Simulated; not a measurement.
# Charge state +1 of Ta_Ga in GaN (P6_3mc), part 2 of 2

One charge state (+1) of a substitutional impurity in GaN (P6_3mc), run in a cell of 72 host atoms with 1 Ga taken out and 1 Ta put in.

Plane-wave PAW DFT, r2SCAN; relaxation and single points of a defect supercell at fixed charge in a uniform background.

So far: Starting point; Relaxing the atoms, r2SCAN.

## Step 3: Single point on the relaxed structure

Level of this step: plane-wave PAW DFT, r2SCAN; single point of a charged defect supercell on the structure relaxed with r2SCAN; PAW set soft_1.

Defect states can disperse in a cell of this size, so the energy is taken again at a 2×2×2 shifted mesh, on the relaxed structure. This run also reports how far each state near the gap is spread, and the spin density at the nuclei.

The sampling is now a 2×2×2 shifted mesh.

File qp1_M1.point/input.yaml:

```yaml
crystal:
  checkpoint: "../qp1_M1.relax.run"
  host: checkpoint
total_charge: 1
basis:
  ecutwfc: 500
  xc_grid: 2
hamiltonian:
  xc: r2scan
  pseudopotentials: { kind: paw, paw: { folder: soft_1 } }
kpoints:
  mp_grid: { grid: [2, 2, 2], shift: [0.5, 0.5, 0.5] }
magnetization:
  spin_polarized: true
  initial_magnetization: 1
  spin_locking: { lock_magnetization: hard }
scf:
  occupations: { method: fermi_dirac, width: 0.01 }
  max_iter: 100
output:
  forces: true
  eigenvalues: true
  charged_corrections:
    epsilon: [5.83, 5.83, 6.02]
    static_epsilon: [10.1, 10.1, 11.19]
    defect_position: [0.444444, 0.555556, 0.499553]
  eigenstates: { localisation: true }
  populations: true
  efg: {}
checkpoint:
  read: "../qp1_M1.relax.run"
  write: "../qp1_M1.point.run"
  compress: false
  write_wavefunctions: false
  write_every: 100000
```

Command:

```bash
dft run input.yaml --threads 4 --pin off --max-ram 15073MiB --backend cpu --events-out ev --progress --plain --runs-dir out
```

Numbers of over 12 decimals in the logs are rounded to 6 here.

The log of the run:

```text
[...]
crystal.checkpoint: the structure is that of <dir>, a `relax` run, at its step 8: its result, under r2scan at a charge of 1 e; 72 atoms read, 0 with a starting moment; crystal.structure_sha256 for this input is
Ta: output.efg is read without spin–orbit coupling, which moves field gradients at and beside such atoms by some per cent and up to a factor of two; PAW files take it under magnetization.noncollinear and magnetization.spin_orbit
[...]
Crystal: 72 atoms, lattice volume = 818.845 Å³
Basis set: ecut = 500 eV, 20899 PW (Γ), exchange–correlation on 144×144×160 points (8 copies of the dense FFT grid, shifted against one another)
Bands: 396, of which v1, the nominal top of the filled ones, is band 324 counted from 1 (323 counted from 0)
Symmetry: 1 space group operations
[...]
k-points: 4 of 8 (time reversal used)
[...]
Stability of the state it starts from, as read at its close in the collinear treatment: not read, because the mixer in use, unlike msr1, does not test its closes by its own steps (another_mixer); its run was given moments
Starting moments: Σ|m| = 1 μB on 72 of 72 sites; this step starts from the density that it was given
[...]
SCF iter  14: F=-156515.265192 eV  HF=-156515.265192 eV  |F-HF|=9.60e-10  |Δ(HF+E_count)|=   2.18e-9  Δρ=3.78e-7 (↑3.78e-7 ↓3.64e-7)  dr2=2.25e-9  dr2_τ=2.44e-11  dr2_m=3.68e-11  M=1.000 μB ∫|m|=1.128 μB  ethr=1.42e-12  ⟨swp⟩=3.2  Hψ=8592  notcnv=0
SCF 1 converged in 14 iterations: F = -156515.265192 eV  dr2 = 2.25e-9
[...]
this state was not tested for a lower state beside it, because the mixer in use, unlike msr1, does not test its closes by its own steps (another_mixer; see scf.mixing.algorithm and scf.lower_state_search)
SCF converged after 14 iterations
Magnetization: 1.0000 μB (324.0000 up, 323.0000 down)
Absolute magnetization: 1.1278 μB (∫|ρ↑−ρ↓|, with the PAW one-centre terms)
[...]
Per-site moments (μB) at R_I (Å): [(8.47535000755559e-5, 0.800385), (0.000241783, 0.795440), (0.000542689, 0.800414), [... 69 left out ...]
Free energy (F): -156515.265192 eV
[...]
Internal energy: -156515.265192 eV  (E = F + TS)
E sigma→0 (E₀):  -156515.265192 eV
Entropy (-TS):   -0.000000 eV (-0.000 meV/atom)
Fermi energy:    12.694093 (↑ 12.694222, ↓ 11.207665) eV
[...]
--- Forces (eV/Å), atoms counted from 1 ---
  atom   1  Ga    -0.01118578     0.00560918     0.01104064
  atom   2  Ga     0.02537540     0.04563757    -0.01288581
  [... 8 atoms left out ...]
  atom  11  N      0.05180371    -0.11418265     0.07435294
  [... 1 atom left out ...]
  atom  13  Ga    -0.00285752    -0.00047223    -0.00012320
  [... 20 atoms left out ...]
  atom  34  Ta    -0.16419346     0.07056685    -0.07762066
  atom  35  N      0.05345135    -0.01827905     0.01955551
  atom  36  N     -0.01328023     0.00944911     0.01038520
  [... 3 atoms left out ...]
  atom  40  N      0.00749386    -0.00363922    -0.00152988
  [... 2 atoms left out ...]
  atom  43  N      0.13796389     0.00924535     0.06311239
  [... 1 atom left out ...]
  atom  45  Ga    -0.00723576     0.00222325    -0.00203464
  [... 20 atoms left out ...]
  atom  66  Ga    -0.02922980    -0.04439301    -0.01371540
  [... 6 atoms left out ...]
  max |Σ_I F_I| component: 5.34e-3 eV/Å
--- PAW observables at the nuclei: V_zz in 10²¹ V/m², potentials from the cell's mean, atoms counted from 1 ---
  [... 2 lines on atoms farther from the defect left out ...]
  atom   2  Ga V_zz =    +3.911526   η = 0.3518   by run symmetry: allowed
            electrostatic potential = -4135.381004 V   contact ρ = 191344.480507 e/Å³   contact ρ_s (e/Å³): all electrons +0.011129, valence +0.010735
  [... 16 lines on atoms farther from the defect left out ...]
  atom  11  N  V_zz =    -2.452891   η = 0.4414   by run symmetry: allowed
[...]
atom  13  Ga V_zz =    +2.147218   η = 0.1365   by run symmetry: allowed
[...]
atom  34  Ta V_zz =   +18.847396   η = 0.1322   by run symmetry: allowed
[...]
atom  35  N  V_zz =    -3.186076   η = 0.1971   by run symmetry: allowed
[...]
atom  36  N  V_zz =    +0.426997   η = 0.3922   by run symmetry: allowed
[...]
atom  40  N  V_zz =    -1.781544   η = 0.7290   by run symmetry: allowed
[...]
atom  43  N  V_zz =    -2.440262   η = 0.4483   by run symmetry: allowed
[...]
atom  45  Ga V_zz =    +2.119094   η = 0.1359   by run symmetry: allowed
[...]
atom  66  Ga V_zz =    +3.875456   η = 0.3549   by run symmetry: allowed
[...]
F Makov-Payne    = n/a  (the rows are of the electrons' constant alone; dft place-levels tells what screens the charge)
[...]
--- Band table (eV; the first three rows and the last of 8) ---
[...]
[... further k-points left out ...]
--- Löwdin populations: 72 sites ---
  site symbol       q [e]    m [muB]
     0     Ga     12.1375     0.0003
     1     Ga     12.1533     0.0031
  [... 8 atoms left out ...]
    10      N      5.7616     0.0012
  [... 1 atom left out ...]
    12     Ga     12.1578     0.0140
  [... 20 atoms left out ...]
    33     Ta     11.7249     0.8222
    34      N      5.7538    -0.0117
    35      N      5.8181    -0.0014
  [... 3 atoms left out ...]
    39      N      5.7649     0.0056
  [... 2 atoms left out ...]
    42      N      5.7617     0.0013
  [... 1 atom left out ...]
    44     Ga     12.1579     0.0142
  [... 20 atoms left out ...]
    65     Ga     12.1536     0.0034
  [... 6 atoms left out ...]
  spilling = 0.001759 (of n_electrons = 647.000000)
```

Run time: 10 min. Hardware: 4 threads of Arm Neoverse V1, shared host; peak memory 8.1 GiB.

Under r2SCAN at a 2×2×2 shifted mesh the largest force component on this structure is 0.16 eV/Å, so it isn't at rest in these settings.

States next to the filling edge at the first k-point, on the run's own zero (eigenstates.tsv). The participation number counts the atoms that a state is spread over, of 72; bands count from 0.

```tsv
spin	band	energy (eV)	occupation	participation	largest share on	share
down	317	8.951	1.00	36.8	N15	0.06
down	318	9.023	1.00	43.4	N39	0.05
down	319	9.050	1.00	42.1	N31	0.05
down	320	9.093	1.00	38.4	N63	0.04
down	321	9.290	1.00	44.1	N24	0.03
down	322	9.341	1.00	41.1	N71	0.04
down	323	13.489	0.00	42.5	Ta34	0.11
down	324	13.592	0.00	4.8	Ta34	0.44
down	325	13.861	0.00	7.1	Ta34	0.35
down	326	14.047	0.00	8.0	Ta34	0.32
down	327	14.198	0.00	21.2	Ta34	0.18
up	318	9.018	1.00	43.7	N39	0.05
up	319	9.045	1.00	41.8	N31	0.05
up	320	9.088	1.00	38.6	N31	0.04
up	321	9.284	1.00	43.9	N24	0.03
up	322	9.338	1.00	41.0	N71	0.04
up	323	12.512	1.00	3.1	Ta34	0.55
up	324	13.181	0.00	3.5	Ta34	0.52
up	325	13.504	0.00	55.2	Ta34	0.07
up	326	13.837	0.00	10.1	Ta34	0.28
up	327	14.011	0.00	12.8	Ta34	0.25
up	328	14.237	0.00	23.5	Ta34	0.17
```

Under r2SCAN at the first k-point of a 2×2×2 shifted mesh, the highest filled state is spin up, spread over 3 of 72 atoms, and the lowest empty one, 0.67 eV above it, is spin up, spread over 4 of 72 atoms.

Löwdin populations of the atoms near the centre, and their excess over far atoms of the same element, which can also hold differences between inequivalent host sites (the log counts sites from 0):

```tsv
atom	distance from the centre (Å)	electrons	excess
Ta34	0.11	11.725	-
N40	1.95	5.765	-0.048
N11	2.01	5.762	-0.051
N43	2.02	5.762	-0.051
N35	2.04	5.754	-0.059
N36	3.19	5.818	0.005
Ga13	3.20	12.158	0.020
Ga45	3.20	12.158	0.020
```

The largest moments in the atoms' spheres: Ta34 0.32, N40 0.01, N35 -0.01, Ga45 0.00, Ga13 0.00, Ga10 0.00 μB.

Contact couplings A = (2/3) μ0 ge μB gN μN ρs / (2S h), for each element's most abundant magnetic isotope:

```tsv
atom	isotope	distance from the centre (Å)	contact spin density (e/Å³)	A (MHz)
Ta34	181Ta	0.11	-2.92	-234.9
Ga10	69Ga	3.23	0.934	149.0
Ga41	69Ga	3.25	0.885	141.0
Ga42	69Ga	3.23	0.856	136.5
Ga45	69Ga	3.20	0.800	127.6
Ga9	69Ga	3.24	0.799	127.5
Ga13	69Ga	3.20	0.791	126.0
Ga58	69Ga	3.24	0.740	118.0
Ga26	69Ga	3.24	0.661	105.4
Ga46	69Ga	6.08	0.0361	5.8
```

From the caveats of place-levels on the r2SCAN run of this state at a 2×2×2 shifted mesh, each cut to its opening words:

- charge +1 (1 μB): it parts from the run at its places by a charge that spreads by about 4 Å along one vector (1.4 Å or more is wide), by its potential at epsilon [5.83, 5.83, [...]
- charge +1 (1 μB): flagged: stability check not made

## Step 4: Summary of results

| Item | Value |
| --- | --- |
| charge | +1 |
| total moment | 1.00 μB, locked in the input |
| energy gained in the first finished relaxation of this state as set up | 1.95 eV, from the randomly displaced start |
| largest displacement from the ideal sites | 0.11 Å |
| neighbours of Ta34 | N 1.97, N 2.01, N 2.01, N 2.05, N 3.09, Ga 3.13, Ga 3.18, Ga 3.18 Å |
| move of Ta34 off its site | 0.11 Å |
| highest filled state at the first k-point | spin up, spread over 3 of 72 atoms |
| lowest empty state at the first k-point | 0.67 eV above it, spin up, spread over 4 of 72 atoms |

At charge +1 the cell relaxes by 1.95 eV from its start (a figure that depends in part on that start) in its first finished relaxation; after the last one (r2SCAN) atoms stand up to 0.11 Å from the ideal sites; at the first k-point the highest filled state is spread over 3 of 72 atoms and the lowest empty one lies 0.67 eV above it. place-levels (r2SCAN) holds charge +1 at 1 μB, and puts (+2/+1) at 2.46 eV (no change of the lowest state) and (+1/0) at 2.42 eV (with band filling) (no change of the lowest state) above the valence top, with a gap of 2.35 eV. The energy fell by 1.951 eV from the randomly displaced start; against the sites as typed, Ta34 ends farthest off, by 0.11 Å, once the mean shift is taken out. Against a neutral run at the same places, place-levels reads the difference in charge as wide (3.99 Å where it is widest against the cell, wide from 1.43 Å); the carrier so read can be that of either run. Limits: r2SCAN makes the gap too small and tends to spread out bound carriers; spin–orbit coupling, which can matter with heavy atoms, is left out; force components of up to 0.16 eV/Å remain in a run at the final settings.

[Logs are printed without paths, hosts, clocks, repeated set-up lines and the standing remarks that a program may print on its own settings, such as how far it seeks lower states.]

[Hosts, paths, dates, database ids (printed as entryN), source tags and the programs' standing remarks are cut or masked in the printed files.]

[A defect's name tells the site on which it was built; relaxed atoms can leave that site.]

[For some hosts the program warned that the k-mesh of the response run may be too coarse for force constants and the static dielectric constant; such warnings are not shown here.]
